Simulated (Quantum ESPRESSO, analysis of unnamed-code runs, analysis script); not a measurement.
**Mg_Al in AlP (F-43m): levels and formation energies (Quantum ESPRESSO)**

Aim: transition levels and formation energies of Mg_Al in AlP (F-43m), from a cell of 54 host atoms with 1 Al taken out and 1 Mg put in.

Method: Quantum ESPRESSO plane-wave DFT, PBEsol, GBRV 1.5 PBEsol potentials, in Quantum ESPRESSO 7.5.

## 1. Set-up

The cell holds 54 atoms: 26 Al, 27 P and 1 Mg. Cell: a = 11.598 Å, b = 11.598 Å, c = 11.598 Å, α = 60.0°, β = 60.0°, γ = 60.0°. It derives from AlP (space group F-43m). Nearest the centre at fractional (0.333, 0.667, 0.667): Mg35 at 0.00 Å, P30 at 2.37 Å, P34 at 2.37 Å, P18 at 2.37 Å, P36 at 2.37 Å, Al47 at 3.87 Å, Al51 at 3.87 Å, Al53 at 3.87 Å.

As a file:

```xyz
54
Lattice="0.0000 8.2014 8.2014 8.2014 0.0000 8.2014 8.2014 8.2014 0.0000" Properties=species:S:1:pos:R:3 pbc="T T T"
Al    0.0000    0.0000    0.0000
P     1.3669    1.3669    1.3669
Al    2.7338    2.7338    0.0000
P     4.1007    4.1007    1.3669
Al    5.4676    5.4676    0.0000
P     6.8345    6.8345    1.3669
Al    2.7338    0.0000    2.7338
P     4.1007    1.3669    4.1007
Al    5.4676    2.7338    2.7338
P     6.8345    4.1007    4.1007
Al    8.2014    5.4676    2.7338
P     9.5683    6.8345    4.1007
Al    5.4676    0.0000    5.4676
P     6.8345    1.3669    6.8345
Al    8.2014    2.7338    5.4676
P     9.5683    4.1007    6.8345
Al   10.9352    5.4676    5.4676
P    12.3020    6.8345    6.8345
Al    0.0000    2.7338    2.7338
P     1.3669    4.1007    4.1007
Al    2.7338    5.4676    2.7338
P     4.1007    6.8345    4.1007
Al    5.4676    8.2014    2.7338
P     6.8345    9.5683    4.1007
Al    2.7338    2.7338    5.4676
P     4.1007    4.1007    6.8345
Al    5.4676    5.4676    5.4676
P     6.8345    6.8345    6.8345
Al    8.2014    8.2014    5.4676
P     9.5683    9.5683    6.8345
Al    5.4676    2.7338    8.2014
P     6.8345    4.1007    9.5683
Al    8.2014    5.4676    8.2014
P     9.5683    6.8345    9.5683
Mg   10.9352    8.2014    8.2014
P    12.3020    9.5683    9.5683
Al    0.0000    5.4676    5.4676
P     1.3669    6.8345    6.8345
Al    2.7338    8.2014    5.4676
P     4.1007    9.5683    6.8345
Al    5.4676   10.9352    5.4676
P     6.8345   12.3020    6.8345
Al    2.7338    5.4676    8.2014
P     4.1007    6.8345    9.5683
Al    5.4676    8.2014    8.2014
P     6.8345    9.5683    9.5683
Al    8.2014   10.9352    8.2014
P     9.5683   12.3020    9.5683
Al    5.4676    5.4676   10.9352
P     6.8345    6.8345   12.3020
Al    8.2014    8.2014   10.9352
P     9.5683    9.5683   12.3020
Al   10.9352   10.9352   10.9352
P    12.3020   12.3020   12.3020
```

The host's dielectric constants go in as inputs: 8.58 for the electrons alone, 10.80 with the ions, from a response run on this crystal (DFPT, PBEsol, ph.x of Quantum ESPRESSO) at that run's own cell.

The cell's shortest repeat is 11.6 Å.

## 2. Quantum ESPRESSO: the charge states

Each charge needs its own total energy at its own relaxed structure. These runs start from structures relaxed at a lower cutoff in the same cell. A uniform background keeps charged cells neutral.

Method: Quantum ESPRESSO plane-wave DFT, PBEsol, GBRV 1.5 PBEsol potentials. One state in full; the table below says how the others differ.

pw.in

```
&CONTROL
  calculation = 'relax'
  prefix = 'pwscf'
  outdir = './tmp'
  pseudo_dir = './pseudo'
  tprnfor = .true.
  disk_io = 'low'
  nstep = 70
  forc_conv_thr = 0.00097
  etot_conv_thr = 0.0001
/
&SYSTEM
  ibrav = 0
  nat = 54
  ntyp = 3
  ecutwfc = 40
  ecutrho = 324
  nbnd = 116
  occupations = 'fixed'
  tot_charge = -1
  nosym = .true.
/
&ELECTRONS
  conv_thr = 5d-08
  electron_maxstep = 100
  mixing_beta = 0.5
/
&IONS
  ion_dynamics = 'bfgs'
/
ATOMIC_SPECIES
Al    26.9815 al_pbesol_v1.uspp.F.UPF
P     30.9738 p_pbesol_v1.5.uspp.F.UPF
Mg    24.3050 mg_pbesol_v1.4.uspp.F.UPF
CELL_PARAMETERS angstrom
   0.0000000000    8.2013631476    8.2013631476
   8.2013631476    0.0000000000    8.2013631476
   8.2013631476    8.2013631476    0.0000000000
ATOMIC_POSITIONS crystal
Al     0.0003118758   -0.0005035252   -0.0004113332
P      0.0835670500    0.0833331016    0.0833327815
[... 15 atom lines left out ...]
P      0.0718664769    0.7542754441    0.7536554285
[... 2 atom lines left out ...]
Al     0.3346407304   -0.0020449362    0.3322273657
[... 3 atom lines left out ...]
Al     0.3345228495    0.3320284589   -0.0015811476
[... 3 atom lines left out ...]
Al     0.3342774530    0.3321880822    0.6677867931
P      0.4190707568    0.4071735500    0.7534379250
Al     0.3344981190    0.6681315550   -0.0016353502
[... 2 atom lines left out ...]
P      0.4191336759    0.7529631679    0.4075533233
Mg     0.3319963317    0.6675346183    0.6679751101
P      0.4200196190    0.7549195321    0.7537518540
[... 10 atom lines left out ...]
Al     0.6640489236    0.3326122283    0.6681514231
[... 3 atom lines left out ...]
Al     0.6641524693    0.6680851783    0.3325242695
[... 1 atom line left out ...]
Al     0.6646831877    0.6681841756    0.6679298499
P      0.7500831080    0.7496037322    0.7495932433
K_POINTS crystal
1
0.25 0.25 0.25 1.0
```

pp_potential.in

```
&INPUTPP
  prefix = 'pwscf'
  outdir = './tmp'
  filplot = 'potential.dat'
  plot_num = 11
/
&PLOT
  nfile = 1
  filepp(1) = 'potential.dat'
  iflag = 3
  output_format = 6
  fileout = 'potential.cube'
/
```

Command:

```sh
$ OMP_NUM_THREADS=1 mpirun -n 4 pw.x -in pw.in > pw.out
$ OMP_NUM_THREADS=1 mpirun -n 4 pp.x -in pp_potential.in > pp_potential.out
```

The program printed:

```text
[shortened: banners, details of potentials and solvers, and blank lines are left out]
     bravais-lattice index     =            0
     lattice parameter (alat)  =      21.9179  a.u.
     unit-cell volume          =    7445.3432 (a.u.)^3
     number of atoms/cell      =           54
     number of atomic types    =            3
     number of electrons       =       224.00
     number of Kohn-Sham states=          116
     kinetic-energy cutoff     =      40.0000  Ry
     charge density cutoff     =     324.0000  Ry
     scf convergence threshold =      5.0E-08
     mixing beta               =       0.5000
     number of iterations used =            8  plain     mixing
     energy convergence thresh.=      1.0E-04
     force convergence thresh. =      9.7E-04
     Exchange-correlation= SLA  PW   PSX  PSC
                           (   1   4  10   8   0   0   0)
     nstep                     =           70
     crystal axes: (cart. coord. in units of alat)
               a(1) = (   0.000000   0.707107   0.707107 )
               a(2) = (   0.707107   0.000000   0.707107 )
               a(3) = (   0.707107   0.707107   0.000000 )
     PseudoPot. # 1 for Al read from file:
     al_pbesol_v1.uspp.F.UPF
     Pseudo is Ultrasoft + core correction, Zval =  3.0
[...]
PseudoPot. # 2 for P  read from file:
     p_pbesol_v1.5.uspp.F.UPF
     Pseudo is Ultrasoft + core correction, Zval =  5.0
[...]
PseudoPot. # 3 for Mg read from file:
     mg_pbesol_v1.4.uspp.F.UPF
     Pseudo is Ultrasoft, Zval = 10.0
[...]
atomic species   valence    mass     pseudopotential
     Al                3.00    26.98150     Al( 1.00)
[...]
convergence has been achieved in  14 iterations
     Forces acting on atoms (cartesian axes, Ry/au):
     atom    1 type  1   force =    -0.00030229   -0.00015358    0.00013661
[...]
Total force =     0.003698     Total SCF correction =     0.000183
[...]
number of scf cycles    =   1
     number of bfgs steps    =   0
     energy             new  =    -717.7620941971 Ry
     new trust radius        =       0.0014388639 bohr
[...]
ATOMIC_POSITIONS (crystal)
Al               0.0003210805       -0.0005039155       -0.0004304475
[...]
Self-consistent Calculation
     iteration #  1     ecut=    40.00 Ry     beta= 0.50
     total energy              =    -717.76210604 Ry
     estimated scf accuracy    <       0.00000163 Ry
     iteration #  2     ecut=    40.00 Ry     beta= 0.50
     total energy              =    -717.76210647 Ry
     estimated scf accuracy    <       0.00000119 Ry
     iteration #  3     ecut=    40.00 Ry     beta= 0.50
[...]
k = 0.1768 0.1768 0.1768 ( 31782 PWs)   bands (ev):
   -68.8098 -35.7852 -35.7814 -35.7803  -6.4912  -5.9096  -5.5725  -5.5723
[...]
highest occupied, lowest unoccupied level (ev):     5.0344    6.9732
!    total energy              =    -717.76210665 Ry
     estimated scf accuracy    <       0.00000003 Ry
[...]
convergence has been achieved in   3 iterations
     Forces acting on atoms (cartesian axes, Ry/au):
     atom    1 type  1   force =    -0.00022941   -0.00013762    0.00010419
[...]
Total force =     0.003024     Total SCF correction =     0.000238
[...]
bfgs converged in   2 scf cycles and   1 bfgs steps
[...]
End of BFGS Geometry Optimization
     Final energy             =    -717.7621066537 Ry
[...]
ATOMIC_POSITIONS (crystal)
Al               0.0003210805       -0.0005039155       -0.0004304475
[...]
JOB DONE.
```

Run time: 3.2 min. Hardware: 4 MPI ranks of Arm Neoverse V1, shared host; peak memory 3.4 GiB; 13 min of CPU time.

The runs, on 4 MPI ranks of Arm Neoverse V1, shared host:

```
charge  moment held (μB)                      k-points  occupations    outcome  force calls  largest force component (eV/Å)     time
    −1           no spin        one point at (¼, ¼, ¼)        fixed  converged            2                           0.023  3.2 min
    −1           no spin  2×2×2 shifted by half a step        fixed  converged            1                            0.12  6.6 min
     0                 1        one point at (¼, ¼, ¼)        fixed  converged            2                           0.020  5.9 min
     0                 1  2×2×2 shifted by half a step        fixed  converged            1                            0.19   11 min
```

## 3. Corrections and levels

A charged cell interacts with its periodic copies and the background. The energy of a point charge, screened by the host's static dielectric constant, removes the leading part. The potential at far atoms (Gaussian weight of 0.7 Å), less the host's and less the model's, gives a shift, which enters times the charge.

The host is the defect-free supercell at the same k-points; band edges come from the unit cell, dense mesh. Chemical potentials: Al (fcc), Mg (hcp) and P (black phosphorus), in the same program.

Quantum ESPRESSO, by state, in eV:

```
charge  moment (μB)  energy over the host, electrons at the valence top  point-charge term  shift at far sites  its spread  correction
    −1            0                                            -1610.20              0.186               0.013       0.017       0.173
     0            1                                            -1610.18              0.000              -0.048       0.011       0.000
```

Potentials at atomic sites for charge −1, some of the atoms:

```
atom  distance from the model charge, at the starting site (Å)  potential less the host's (eV)  point-charge model (eV)
 P34                                                     2.454                           0.343                    0.186
 P36                                                     2.481                           0.332                    0.180
Al53                                                     3.859                           0.015                    0.012
Al25                                                     3.865                           0.020                    0.011
Al17                                                     3.869                           0.020                    0.011
 Al5                                                     3.872                           0.019                    0.011
 P52                                                     4.526                          -0.030                   -0.027
 P12                                                     4.529                          -0.031                   -0.027
 P16                                                     4.529                          -0.030                   -0.027
  P6                                                     4.534                          -0.031                   -0.028
 Al1                                                     5.460                          -0.080                   -0.062
 Al3                                                     5.462                          -0.081                   -0.062
 P54                                                     5.953                          -0.017                   -0.052
 P24                                                     5.956                          -0.016                   -0.052
Al15                                                     6.693                          -0.068                   -0.063
Al19                                                     6.694                          -0.052                   -0.063
 P10                                                     7.101                          -0.071                   -0.065
 P40                                                     7.101                          -0.076                   -0.077
```

Levels between the charges obtained, the lowest state of each, in eV from the valence top:

```
 level  corrected  uncorrected
(0/−1)      0.152       -0.021
```

Limit set by the element alone; other compounds of these elements are not counted. Chemical potentials from the elements' reference states: Al 0.00 eV, P -1.14 eV, Mg 0.00 eV. Formation energies (Al-rich), with the Fermi level at the valence top and at the conduction bottom (gap 1.45 eV):

```
charge  at valence top (eV)  at conduction bottom (eV)  correction included (eV)
     0                 1.44                       1.44                      0.00
    −1                 1.59                       0.14                      0.17
```

(Fermi level (eV), lowest formation energy (eV)): (0.00, 1.44), (0.13, 1.44), (0.26, 1.33), (0.40, 1.20), (0.53, 1.07), (0.66, 0.93), (0.79, 0.80), (0.92, 0.67), (1.05, 0.54), (1.19, 0.41), (1.32, 0.27), (1.45, 0.14)

Limit set by the element alone; other compounds of these elements are not counted. Chemical potentials from the elements' reference states: P 0.00 eV, Al -1.14 eV, Mg 0.00 eV. Formation energy by charge state (P-rich; gap 1.45 eV):

```
charge  at valence top (eV)  at conduction bottom (eV)  correction included (eV)
     0                 0.30                       0.30                      0.00
    −1                 0.45                      -1.00                      0.17
```

```csv
Fermi level (eV),lowest formation energy (eV)
0.00,0.30
0.13,0.30
0.26,0.19
0.40,0.05
0.53,-0.08
0.66,-0.21
0.79,-0.34
0.92,-0.47
1.05,-0.61
1.19,-0.74
1.32,-0.87
1.45,-1.00
```

## 4. Outcome

```yaml
gap_of_the_host: 1.45 eV
formation_energy_at_charge_minus_1_fermi_level_at_the_valence_top_the_exchanged_atoms_from_their_elements: 1.59 eV
```

What this shows: With Quantum ESPRESSO, Mg_Al has (0/−1) at 0.15 eV from the valence top, in doubt (see the remarks), in a gap of 1.45 eV (charges −1 to 0 were run). The largest correction, 0.173 eV at charge −1, is 0.186 eV from the point charge and -0.013 eV from the shift. (0/−1) stands at 0.15 eV corrected and at 0.03 eV with the shift of the neutral cell alone; the second value is within 0.25 eV of a band edge or past it. The correction assumes a bound carrier. At charge 0 the farther half of the atoms holds 39 % of the site moments, so the unpaired carrier is spread over the cell. At charge 0 the lowest empty level stands within 0.1 eV of the host's valence top or under it, so that hole isn't clearly bound. At the relaxations' single k-point the defect-free supercell missed the unit cell's energy by 0.09 eV an atom, so the energies were taken again on a 2×2×2 mesh, where forces reach 0.19 eV/Å: the structures are not quite minima there. Under P-rich conditions the lowest formation energy of the charges run is negative for Fermi levels from 0.45 to 1.45 eV. The foreign element is taken from its own standard phase; compounds that it forms with the host's elements would lower its chemical potential, for oxides and fluorides by several eV, and raise these energies as much. Keep in mind: PBEsol makes the gap too small and tends to spread out bound carriers; force components of up to 0.19 eV/Å remain in a run at the final settings.

[Logs are printed without paths, hosts, clocks, repeated set-up lines and the standing remarks that a program may print on its own settings, such as how far it seeks lower states.]

[Hosts, paths, dates, database ids (printed as entryN), source tags and the programs' standing remarks are cut or masked in the printed files.]

[Where a table of states has a column of steps, it counts the stored structures, which are thinned; the runs took as many ionic steps or more.]

[For some hosts the program warned that the k-mesh of the response run may be too coarse for force constants and the static dielectric constant; such warnings are not shown here.]
